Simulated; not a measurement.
# RaF2 (Fm-3m): Cd_Ra, q = +1, part 2 of 3

Wanted: the geometry of Cd_Ra at charge +1 in RaF2 (Fm-3m), and the states that it brings. We take a cell of 48 host atoms with 1 Ra taken out and 1 Cd put in.

Plane-wave PAW DFT, PBEsol; relaxation and single points of a defect supercell at fixed charge in a uniform background.

So far: Set-up; Relaxation, PBEsol.

## (3) Single point

Level of this step: plane-wave PAW DFT, PBEsol; single point of a charged defect supercell on the structure relaxed with PBEsol.

The relaxed structure is kept and the sampling changed to a 2×2×2 shifted mesh. This run also reports how far each state near the gap is spread, and the spin density at the nuclei.

The sampling is now a 2×2×2 shifted mesh.

Input file qp1_M1.point/input.yaml:

```yaml
crystal:
  checkpoint: "../qp1_M1.relax_smeared.run"
  host: checkpoint
total_charge: 1
basis:
  ecutwfc: 420
  xc_grid: 2
hamiltonian:
  xc: pbesol
kpoints:
  mp_grid: { grid: [2, 2, 2], shift: [0.5, 0.5, 0.5] }
magnetization:
  spin_polarized: true
  initial_magnetization: 1
  spin_locking: { lock_magnetization: hard }
scf:
  occupations: { method: fermi_dirac, width: 0.01 }
  max_iter: 80
output:
  forces: true
  eigenvalues: true
  charged_corrections:
    epsilon: 2.45
    static_epsilon: 8.44
    defect_position: [0.75, 0.75, 0.5]
  eigenstates: { localisation: true }
  populations: true
  efg: {}
checkpoint:
  read: "../qp1_M1.relax_smeared.run"
  write: "../qp1_M1.point.run"
  compress: false
  write_wavefunctions: false
  write_every: 100000
```

Started as:

```
dft run input.yaml --threads 4 --pin off --max-ram 7536MiB --backend cpu --events-out ev --progress --plain --runs-dir out
```

Numbers of over 12 decimals in the logs are rounded to 6 here.

The log of the run:

```text
[...]
crystal.checkpoint: the structure is that of <dir>, a `relax` run, at its step 5: its result, under pbesol at a charge of 1 e; 48 atoms read, 0 with a starting moment; crystal.structure_sha256 for this input is
Cd, Ra: output.efg is read without spin–orbit coupling, which moves field gradients at and beside such atoms by some per cent and up to a factor of two; PAW files take it under magnetization.noncollinear and magnetization.spin_orbit
[...]
Crystal: 48 atoms, lattice volume = 1014.814 Å³
Basis set: ecut = 420 eV, 19861 PW (Γ), exchange–correlation on 180×180×180 points (8 copies of the dense FFT grid, shifted against one another)
Bands: 327, of which v1, the nominal top of the filled ones, is band 272 counted from 1 (271 counted from 0)
Symmetry: 1 space group operations
[...]
k-points: 4 of 8 (time reversal used)
[...]
Stability of the state it starts from, as read at its close in the collinear treatment: not read negative (Ritz values of 1 − χ₀K, real part plus size of imaginary part, from 0.70 to 0.81, by its mixing steps under no symmetry); [...]
Starting moments: Σ|m| = 1 μB on 48 of 48 sites; this step starts from the density that it was given
[...]
iter 1 solved again at ethr=3.09e-7 eV; its pass at ethr=3.10e-3 eV (dr2=1.68e-3 eV) is discarded
[...]
SCF iter  17: F=-261670.091368 eV  HF=-261670.091368 eV  |F-HF|=2.04e-10  |Δ(HF+E_count)|=  2.04e-10  Δρ=2.53e-7 (↑2.53e-7 ↓2.48e-7)  dr2=4.76e-10  dr2_m=4.34e-10  M=1.000 μB ∫|m|=1.073 μB  ethr=1.86e-12  ⟨swp⟩=2.0  Hψ=4415  notcnv=0
SCF 1 converged in 17 iterations: F = -261670.091368 eV  dr2 = 4.76e-10
[...]
SCF converged after 17 iterations
[...]
Magnetization: 1.0000 μB (272.0000 up, 271.0000 down)
Absolute magnetization: 1.0729 μB (∫|ρ↑−ρ↓|, with the PAW one-centre terms)
[...]
Per-site moments (μB) at R_I (Å): [(0.00399185, 1.127171), (0.0037403, 1.125987), (0.00358073, 1.125880), [... 45 left out ...]
Free energy (F): -261670.091368 eV
[...]
Internal energy: -261670.074810 eV  (E = F + TS)
E sigma→0 (E₀):  -261670.083089 eV
Entropy (-TS):   -0.016557 eV (-0.345 meV/atom)
Fermi energy:    4.653190 (↑ 7.405668, ↓ 4.653190) eV
[...]
--- Forces (eV/Å), atoms counted from 1 ---
  atom   1  Ra     0.00249225     0.00318807    -0.00025454
  atom   2  Ra     0.00103479     0.00018023     0.00141800
  [... 12 atoms left out ...]
  atom  15  Ra     0.00176187     0.00263014    -0.00150727
  atom  16  Cd    -0.00105721     0.00084495     0.00088052
  atom  17  F      0.00323294     0.00143692     0.00452751
  [... 10 atoms left out ...]
  atom  28  F      0.00641968    -0.00660303    -0.00336627
  [... 2 atoms left out ...]
  atom  31  F     -0.00797471     0.00629092    -0.00567923
  atom  32  F     -0.00208683    -0.00285126     0.00391126
  [... 3 atoms left out ...]
  atom  36  F     -0.00466056     0.00485084     0.00274766
  [... 6 atoms left out ...]
  atom  43  F     -0.00374020    -0.00214118    -0.00378463
  [... 1 atom left out ...]
  atom  45  F      0.00796668    -0.00750908     0.00739001
  [... 2 atoms left out ...]
  atom  48  F      0.00218797     0.00285903    -0.00365145
  max |Σ_I F_I| component: 7.96e-6 eV/Å
--- PAW observables at the nuclei: V_zz in 10²¹ V/m², potentials from the cell's mean, atoms counted from 1 ---
  [... 28 lines on atoms farther from the defect left out ...]
  atom  15  Ra V_zz =    -7.835436   η = 0.2355   by run symmetry: allowed
            electrostatic potential = -19838.425257 V   contact ρ = 34012370.234138 e/Å³   contact ρ_s (e/Å³): all electrons -0.155413, valence -0.172816
  atom  16  Cd V_zz =    -0.741960   η = 0.7247   by run symmetry: allowed
[...]
atom  17  F  V_zz =    +5.590495   η = 0.0358   by run symmetry: allowed
[...]
atom  28  F  V_zz =    +6.173690   η = 0.0297   by run symmetry: allowed
[...]
atom  31  F  V_zz =    +6.694058   η = 0.0142   by run symmetry: allowed
[...]
atom  32  F  V_zz =    +5.436373   η = 0.0318   by run symmetry: allowed
[...]
atom  36  F  V_zz =    +6.163889   η = 0.0317   by run symmetry: allowed
[...]
atom  43  F  V_zz =    +5.595410   η = 0.0366   by run symmetry: allowed
[...]
atom  45  F  V_zz =    +6.695545   η = 0.0152   by run symmetry: allowed
[...]
atom  48  F  V_zz =    +5.447433   η = 0.0337   by run symmetry: allowed
[...]
--- Charged-cell corrections in eV (Makov–Payne, q = +1.000 e, ε = 2.450 of the electrons, 8.440 with the ions) ---
[...]
E_corr1          = +0.844683  (monopole, q²α_M/2εL)
  F Makov-Payne    = n/a  (the rows are of the electrons' constant alone; dft place-levels tells what screens the charge)
[...]
--- Band table (eV; the first three rows and the last of 8) ---
[...]
[... further k-points left out ...]
--- Löwdin populations: 48 sites ---
  site symbol       q [e]    m [muB]
     0     Ra     18.2065     0.0036
     1     Ra     18.2066     0.0034
  [... 12 atoms left out ...]
    14     Ra     18.2066     0.0034
    15     Cd     18.4436     0.0120
    16      F      7.6971     0.0894
  [... 10 atoms left out ...]
    27      F      7.6949     0.0906
  [... 2 atoms left out ...]
    30      F      7.6925     0.0922
    31      F      7.6978     0.0889
  [... 3 atoms left out ...]
    35      F      7.6946     0.0910
  [... 6 atoms left out ...]
    42      F      7.6973     0.0891
  [... 1 atom left out ...]
    44      F      7.6925     0.0920
  [... 2 atoms left out ...]
    47      F      7.6977     0.0888
  spilling = 0.006071 (of n_electrons = 543.000000)
```

Run time: 4.4 min. Hardware: 4 threads of Arm Neoverse V2, shared host; peak memory 5.3 GiB.

Reading the cycles: dr2 is the Hartree energy of the density residual (eV), the measure of convergence; HF is the Harris–Foulkes estimate of the energy, which meets the free energy F at convergence.

Under PBEsol at a 2×2×2 shifted mesh the largest force component on this structure is 0.01 eV/Å.

States next to the filling edge at the first k-point, on the run's own zero (eigenstates.tsv). The participation number counts the atoms that a state is spread over, of 48; bands count from 0.

| spin | band | energy (eV) | occupation | participation | largest share on | share |
| --- | --- | --- | --- | --- | --- | --- |
| down | 266 | 4.537 | 1.00 | 29.1 | F46 | 0.04 |
| down | 267 | 4.570 | 1.00 | 15.6 | F48 | 0.09 |
| down | 268 | 4.570 | 1.00 | 15.6 | F48 | 0.09 |
| down | 269 | 4.629 | 0.92 | 12.7 | F32 | 0.15 |
| down | 270 | 4.631 | 0.90 | 14.5 | F36 | 0.12 |
| down | 271 | 4.634 | 0.87 | 12.8 | F31 | 0.16 |
| down | 272 | 10.363 | 0.00 | 5.5 | Cd16 | 0.39 |
| down | 273 | 11.802 | 0.00 | 32.1 | F46 | 0.05 |
| down | 274 | 11.813 | 0.00 | 36.8 | F21 | 0.05 |
| down | 275 | 11.821 | 0.00 | 34.1 | F29 | 0.05 |
| down | 276 | 12.088 | 0.00 | 44.9 | Ra9 | 0.03 |
| up | 266 | 4.502 | 1.00 | 24.4 | F24 | 0.06 |
| up | 267 | 4.505 | 1.00 | 19.5 | F30 | 0.08 |
| up | 268 | 4.518 | 1.00 | 28.3 | F31 | 0.08 |
| up | 269 | 4.521 | 1.00 | 28.1 | F28 | 0.07 |
| up | 270 | 4.524 | 1.00 | 24.6 | F32 | 0.09 |
| up | 271 | 4.527 | 1.00 | 29.1 | F46 | 0.04 |
| up | 272 | 10.320 | 0.00 | 5.4 | Cd16 | 0.40 |
| up | 273 | 11.796 | 0.00 | 32.1 | F46 | 0.05 |
| up | 274 | 11.807 | 0.00 | 36.7 | F21 | 0.05 |
| up | 275 | 11.815 | 0.00 | 34.1 | F29 | 0.05 |
| up | 276 | 12.073 | 0.00 | 44.9 | Ra9 | 0.03 |

Löwdin populations of the atoms near the centre, and their excess over far atoms of the same element, which can also hold differences between inequivalent host sites (the log counts sites from 0):

| atom | distance from the centre (Å) | electrons | excess |
| --- | --- | --- | --- |
| Cd16 | 0.02 | 18.444 | - |
| F31 | 2.40 | 7.693 | -0.082 |
| F45 | 2.42 | 7.693 | -0.082 |
| F36 | 2.43 | 7.695 | -0.080 |
| F28 | 2.44 | 7.695 | -0.079 |
| F17 | 2.44 | 7.697 | -0.077 |
| F48 | 2.45 | 7.698 | -0.077 |
| F43 | 2.47 | 7.697 | -0.077 |

The largest moments in the atoms' spheres: F31 0.09, F45 0.09, F36 0.09, F28 0.09, F17 0.09, F43 0.09 μB.

Isotropic hyperfine couplings from the contact spin densities (Fermi contact term with core polarisation, no dipolar part), the largest:

| atom | isotope | distance from the centre (Å) | contact spin density (e/Å³) | A (MHz) |
| --- | --- | --- | --- | --- |
| Cd16 | 111Cd | 0.02 | -1.06 | 150.1 |
| F31 | 19F | 2.40 | 0.0226 | 14.1 |
| F45 | 19F | 2.42 | 0.0225 | 14.1 |
| F36 | 19F | 2.43 | 0.0205 | 12.8 |
| F28 | 19F | 2.44 | 0.0204 | 12.7 |
| F17 | 19F | 2.44 | 0.0184 | 11.5 |
| F43 | 19F | 2.47 | 0.0184 | 11.5 |
| F32 | 19F | 2.47 | 0.0180 | 11.2 |
| F48 | 19F | 2.45 | 0.0179 | 11.2 |
| F47 | 19F | 5.26 | 0.00219 | 1.4 |

## (4) One more run at this charge

The first relaxation is repeated from another random start, with a change in its input.

Input file qp1_M1.try0/input.yaml:

```yaml
crystal:
  lattice:
    - [-6.33056001, 6.33056001, 6.33056001]
    - [6.33056001, -6.33056001, 6.33056001]
    - [6.33056001, 6.33056001, -6.33056001]
  atoms:
    - { symbol: Ra, position: [0.0, 0.0, 0.0] }
    - { symbol: Ra, position: [0.0, 0.25, 0.75] }
[... 7 atom lines left out ...]
    - { symbol: Ra, position: [0.5, 0.25, 0.25] }
    - { symbol: Ra, position: [0.5, 0.5, 0.0] }
[... 1 atom line left out ...]
    - { symbol: Ra, position: [0.75, 0.0, 0.25] }
[... 2 atom lines left out ...]
    - { symbol: Ra, position: [0.75, 0.75, 0.5] }
    - { symbol: F, position: [0.0, 0.0, 0.75] }
[... 10 atom lines left out ...]
    - { symbol: F, position: [0.5, 0.75, 0.5] }
[... 2 atom lines left out ...]
    - { symbol: F, position: [0.75, 0.5, 0.5] }
    - { symbol: F, position: [0.75, 0.75, 0.25] }
[... 3 atom lines left out ...]
    - { symbol: F, position: [0.0, 0.75, 0.5] }
[... 6 atom lines left out ...]
    - { symbol: F, position: [0.5, 0.5, 0.25] }
[... 1 atom line left out ...]
    - { symbol: F, position: [0.75, 0.0, 0.5] }
[... 2 atom lines left out ...]
    - { symbol: F, position: [0.75, 0.75, 0.75] }
  supercell: [1, 1, 1]
  defects: [{ substitution: { at: 15, symbol: Cd } }]
total_charge: 1
basis:
  ecutwfc: 420
  xc_grid: 2
hamiltonian:
  xc: pbesol
kpoints:
  mp_grid: { grid: [1, 1, 1], shift: [0.25, 0.25, 0.25] }
magnetization:
  spin_polarized: true
  initial_magnetization: 1
  spin_locking: { lock_magnetization: hard }
scf:
  occupations: { method: fermi_dirac, width: 0.01 }
  max_iter: 80
output:
  forces: true
  charged_corrections:
    epsilon: 2.45
    static_epsilon: 8.44
    defect_position: [0.75, 0.75, 0.5]
relax:
  f_tol: 0.02
  max_steps: 40
  random_displacement: { seed: 7229, amplitude: 0.3 }
```

The log of the run:

```text
[...]
Crystal: 48 atoms, lattice volume = 1014.814 Å³
Basis set: ecut = 420 eV, 19861 PW (Γ), exchange–correlation on 180×180×180 points (8 copies of the dense FFT grid, shifted against one another)
Bands: 327, of which v1, the nominal top of the filled ones, is band 272 counted from 1 (271 counted from 0)
Symmetry: 1 space group operations
k-points: 1
[...]
Starting moments: Σ|m| = 1 μB on 48 of 48 sites
[...]
SCF iter   1: F=—  HF=-261806.396037 eV  |F-HF|=—  |Δ(HF+E_count)|=         —  Δρ=1.26e-1 (↑1.23e-1 ↓1.26e-1)  dr2=7.06e2  dr2_m=1.89e-1  M=1.000 μB ∫|m|=1.073 μB  β_m=0.30  ethr=3.10e-3  ⟨swp⟩=10.0  Hψ=3403  notcnv=0  defer=84
[...]
SCF iter  31: F=-261660.014473 eV  HF=-261660.014473 eV  |F-HF|=8.43e-8  |Δ(HF+E_count)|=   4.10e-7  Δρ=3.72e-6 (↑1.84e-6 ↓3.72e-6)  dr2=1.70e-7  dr2_m=3.99e-8  M=1.000 μB ∫|m|=1.077 μB  ethr=3.71e-10  ⟨swp⟩=2.0  Hψ=1203  notcnv=0
SCF 1 converged in 31 iterations: F = -261660.014473 eV  dr2 = 1.70e-7
[...]
relax step   1: F+E_penalty+E_count = -261660.01447314 eV  Δ(F+E_penalty+E_count) = +0.000e0 eV  max|allowed force component| = 2.847e0 eV/Å  Δτ_max = 0.0000 Å  (31 SCF iters, dr2 threshold 1.00e-5 eV, accepted)
[...]
relax step   2: F+E_penalty+E_count = -261666.07919692 eV  Δ(F+E_penalty+E_count) = -6.065e0 eV  max|allowed force component| = 1.044e0 eV/Å  Δτ_max = 0.1935 Å  (21 SCF iters, dr2 threshold 1.00e-4 eV, accepted)
[...]
relax step   5: F+E_penalty+E_count = -261670.06646352 eV  Δ(F+E_penalty+E_count) = -1.728e-1 eV  max|allowed force component| = 9.534e-2 eV/Å  Δτ_max = 0.2000 Å  (20 SCF iters, dr2 threshold 1.49e-5 eV, accepted)
[...]
relax step   8: F+E_penalty+E_count = -261670.08793336 eV  Δ(F+E_penalty+E_count) = -2.226e-4 eV  max|allowed force component| = 4.769e-3 eV/Å  Δτ_max = 0.0208 Å  (19 SCF iters, accepted)
NSCF: frozen V_eff on 1 k-points
[...]
SCF converged after 19 iterations
[...]
Magnetization: 1.0000 μB (272.0000 up, 271.0000 down)
Absolute magnetization: 1.0813 μB (∫|ρ↑−ρ↓|, with the PAW one-centre terms)
[...]
Per-site moments (μB) at R_I (Å): [(0.00258555, 1.119335), (0.00718729, 1.102388), (0.00253292, 1.119318), [... 45 left out ...]
Free energy (F): -261670.087933 eV
[...]
Internal energy: -261670.077063 eV  (E = F + TS)
E sigma→0 (E₀):  -261670.082498 eV
Entropy (-TS):   -0.010870 eV (-0.226 meV/atom)
Fermi energy:    4.610175 (↑ 7.423138, ↓ 4.610166) eV
[...]
--- Forces (eV/Å), atoms counted from 1 ---
  atom   1  Ra    -0.00141889    -0.00131845     0.00357645
  atom   2  Ra     0.00066215     0.00158497     0.00073140
  [... 10 atoms left out ...]
  atom  13  Ra    -0.00070409     0.00361579    -0.00190613
  [... 2 atoms left out ...]
  atom  16  Cd    -0.00131384    -0.00016411     0.00023738
  atom  17  F      0.00284228     0.00207106     0.00062118
  [... 10 atoms left out ...]
  atom  28  F      0.00288977    -0.00068577    -0.00089357
  [... 2 atoms left out ...]
  atom  31  F     -0.00206459     0.00358142    -0.00396604
  atom  32  F      0.00326606    -0.00251196     0.00390111
  [... 3 atoms left out ...]
  atom  36  F     -0.00476912    -0.00050619     0.00071117
  [... 6 atoms left out ...]
  atom  43  F     -0.00336985    -0.00206902     0.00076501
  [... 1 atom left out ...]
  atom  45  F      0.00137220    -0.00371096     0.00309053
  [... 2 atoms left out ...]
  atom  48  F      0.00322732     0.00364733    -0.00341519
  max |Σ_I F_I| component: 3.26e-5 eV/Å
--- Charged-cell corrections in eV (Makov–Payne, q = +1.000 e, ε = 8.440) ---
[...]
E_corr1          = +0.245198  (monopole, q²α_M/2εL)
[...]
--- Band table (eV) ---
[...]
--- Relaxed structure (8 steps of the walk, 8 accepted, 0 SCFs on fresh bases) ---
  F+E_penalty+E_count = -261670.08793336 eV   max|allowed force component| = 4.769e-3 eV/Å
  atoms:
    - { symbol: Ra, position: [-0.000921, -0.004506, -0.004537] }
    - { symbol: Ra, position: [-0.001720, 0.243819, 0.745386] }
    [... 10 atoms left out ...]
    - { symbol: Ra, position: [0.751886, -0.000489, 0.248089] }
    [... 2 atoms left out ...]
    - { symbol: Cd, position: [0.751915, 0.728839, 0.519129] }
    - { symbol: F, position: [-0.046450, -0.043065, 0.709008] }
    [... 10 atoms left out ...]
    - { symbol: F, position: [0.550191, 0.755204, 0.507327] }
    [... 2 atoms left out ...]
    - { symbol: F, position: [0.751986, 0.511764, 0.506641] }
    - { symbol: F, position: [0.751892, 0.752663, 0.234625] }
    [... 3 atoms left out ...]
    - { symbol: F, position: [-0.046529, 0.740574, 0.492480] }
    [... 6 atoms left out ...]
    - { symbol: F, position: [0.550499, 0.538953, 0.290964] }
    [... 1 atom left out ...]
    - { symbol: F, position: [0.751909, 0.011409, 0.494503] }
    [... 2 atoms left out ...]
    - { symbol: F, position: [0.751919, 0.741051, 0.735971] }
```

Wall time 7.9 min (4 threads); peak memory 4.3 GiB.

The change under test: another random start. Keys that steer the run, such as step limits, occupations and the start, can differ too, as the input shows.

Step by step:

| step | energy less that of the first step (eV) | largest force component (eV/Å) |
| --- | --- | --- |
| 1 | 0.0000 | 2.8472 |
| 2 | -6.0647 | 1.0444 |
| 3 | -8.9394 | 0.5081 |
| 4 | -9.8792 | 0.2509 |
| 5 | -10.0520 | 0.0953 |
| 6 | -10.0720 | 0.0235 |
| 7 | -10.0732 | 0.0099 |
| 8 | -10.0735 | 0.0048 |

The atoms that moved most (Å, from the sites as typed, ahead of the random displacement, the mean shift of all atoms taken out):

| atom | dx | dy | dz | length |
| --- | --- | --- | --- | --- |
| F43 | 0.214 | 0.316 | 0.299 | 0.485 |
| F36 | 0.215 | -0.299 | -0.314 | 0.484 |
| F17 | -0.211 | -0.298 | -0.315 | 0.482 |
| F28 | -0.211 | 0.314 | 0.297 | 0.481 |
| Cd16 | 0.002 | 0.250 | -0.251 | 0.354 |
| F32 | -0.065 | -0.119 | 0.118 | 0.180 |
| F45 | 0.053 | -0.112 | 0.111 | 0.166 |
| F31 | 0.131 | -0.037 | 0.037 | 0.141 |

With the change (another random start) the relaxation ends 0.006 eV below the first, level with it.

[end of part 2 of 3]

[Logs are printed without paths, hosts, clocks, repeated set-up lines and the standing remarks that a program may print on its own settings, such as how far it seeks lower states.]

[Hosts, paths, dates, database ids (printed as entryN), source tags and the programs' standing remarks are cut or masked in the printed files.]

[A defect's name tells the site on which it was built; relaxed atoms can leave that site.]

[For some hosts the program warned that the k-mesh of the response run may be too coarse for force constants and the static dielectric constant; such warnings are not shown here.]
